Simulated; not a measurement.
Entries from a set of simulations; values are calculated unless marked as measured.

## Zn (P6_3/mmc, 2 atoms in the cell): phonons and vibrational spectra

The structure is hexagonal, space group P6_3/mmc (No. 194). Conventional cell: a = 2.596 Å, b = 2.596 Å, c = 4.880 Å, α = 90.00°, β = 90.00°, γ = 120.00°. Nearest to Zn lie 12 Zn at 2.60 to 2.86 Å.

```xyz
2
Lattice="2.5959 0.0000 0.0000 -1.2979 2.2481 0.0000 0.0000 0.0000 4.8796" Properties=species:S:1:pos:R:3 pbc="T T T"
Zn    0.0000    1.4987    1.2199
Zn    1.2979    0.7494    3.6597
```

| Quantity | Value |
| --- | --- |
| method | DFT PBEsol, scalar-relativistic, plane waves, PAW; PAW set soft_1 |
| program | unnamed code |
| settings of one run | cutoff 420 eV, 24×24×10 k-mesh, 6×6×2 q-mesh, Methfessel-Paxton occupations, smearing width 0.2 eV, PAW set soft 1 |
| cost | 4 runs, 11 min in all on 8 threads of Intel Xeon at 2.70GHz, shared host (the runs of this entry) |
| notes | The database entry behind the starting cell differs from later determinations by our own check (about 0.3 % long). With no gap, or one that is small against the smearing, the frequencies hang on the k mesh and the smearing, most of all near Kohn anomalies. The PAW files were made for PBE and serve the other functionals too. These are harmonic frequencies at zero temperature: anharmonic shifts, linewidths and thermal expansion are left out. |
| space group after relaxation (within 0.01 Å) | P6_3/mmc |
| volume per atom | 14.2 Å³ |
| electronic character | no gap on this mesh |
| highest optical mode at the zone centre (no LO-TO term) | 147 cm⁻¹ |
| lowest optical zone-centre mode | 74.0 cm⁻¹ |
| lowest mode on the q mesh (acoustic modes at Γ apart) | 37.4 cm⁻¹ |
| highest frequency on the path or at a solved wavevector | 228 cm⁻¹ |
| zero-point energy per atom | 23.4 meV |
| heat capacity at 300 K | 24.1 J/(mol atoms K) |
| vibrational entropy at 300 K | 40.7 J/(mol atoms K) |
| Debye temperature (second moment) | 255 K |
| imaginary modes on the 6×6×2 q mesh | none |

The structure is a minimum as far as tested: no mode is imaginary at the 14 irreducible wavevectors of the 6×6×2 mesh, and the softest away from the acoustic zeros lies at 37 cm⁻¹. The optical modes at Γ span 74 to 147 cm⁻¹.

[Logs are printed without paths, hosts, clocks, repeated set-up lines and the standing remarks that a program may print on its own settings, such as how far it seeks lower states.]

[Hosts, paths, dates, database ids (printed as entryN), source tags and the programs' standing remarks are cut or masked in the printed files.]
